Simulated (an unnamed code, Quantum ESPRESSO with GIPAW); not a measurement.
# C_Q, η_Q and the second-order shift of 43Ca in CaBr2

A plane-wave PAW calculation (PBEsol, the unnamed code) gives this electric field gradient, in 10²¹ V/m² and Cartesian axes, at one Ca site of CaBr2 (atom 5; CaBr6; site symmetry 2/m):

```
      0.3301       -0.0042        0.0000
     -0.0042        0.3596        0.0000
      0.0000        0.0000       -0.6896
```

43Ca has spin 7/2, Q = -0.0408 barn and |γ|/2π = 2.8689 MHz/T. The cell is the Pnnm form of a database entry, atoms relaxed, static and at 0 K. The PAW files were made for PBE.

**Task.** Find C_Q, η_Q and ν_Q, and the shift and width of the central transition under fast MAS at 11.7 T and 14.1 T.

1. The tensor is symmetric and traceless. Its eigenvalues, ordered by size, are V_xx = 0.3295, V_yy = 0.3602 and V_zz = -0.6896.

2. η_Q = (V_xx − V_yy)/V_zz = 0.044.

3. C_Q = eQV_zz/h. One unit of 10²¹ V/m² with one barn gives 24.18 MHz, so C_Q = 24.18 × −0.0408 × −0.6896 = 0.680 MHz. A spectrum shows its size, not its sign.

4. ν_Q = 3C_Q/[2I(2I−1)] = 0.049 MHz in size, and P_Q = |C_Q|√(1 + η²/3) = 0.681 MHz.

5. The resonances lie at ν0 = 33.57 and 40.45 MHz, so ν_Q/ν0 is 0.001 at most and second order holds. The centre of gravity moves by δ_Q = −(3/40)(P_Q/ν0)² F × 10⁶ ppm, with F = [I(I+1) − 3/4]/[I²(2I−1)²] = 0.03401: -1.05 ppm at 11.7 T and -0.722 ppm at 14.1 T.

6. Summing the second-order term over orientations gives a full width of 2.28 ppm (0.076 kHz) and 1.57 ppm (0.063 kHz). In ppm both fall as 1/B²: (11.7/14.1)² = 0.689. The spinning rate must pass the static width for this shape to show cleanly.

Measured cost: 2 s on 8 threads of Arm Neoverse V1, shared host (unnamed code, SCF and fields at the nuclei, PBEsol, CaBr2, 6 atoms, k-mesh 4×4×6, cutoff 420 eV).

[Banner, clock, file and message-heading lines were taken out of the pw.x and gipaw.x logs.]

[Logs are printed without paths, hosts, clocks, repeated set-up lines and the standing remarks that a program may print on its own settings, such as how far it seeks lower states.]

[Hosts, paths, dates, database ids (printed as entryN), source tags and the programs' standing remarks are cut or masked in the printed files.]

[This study's Quantum ESPRESSO runs used a patched development version (8.0dev).]
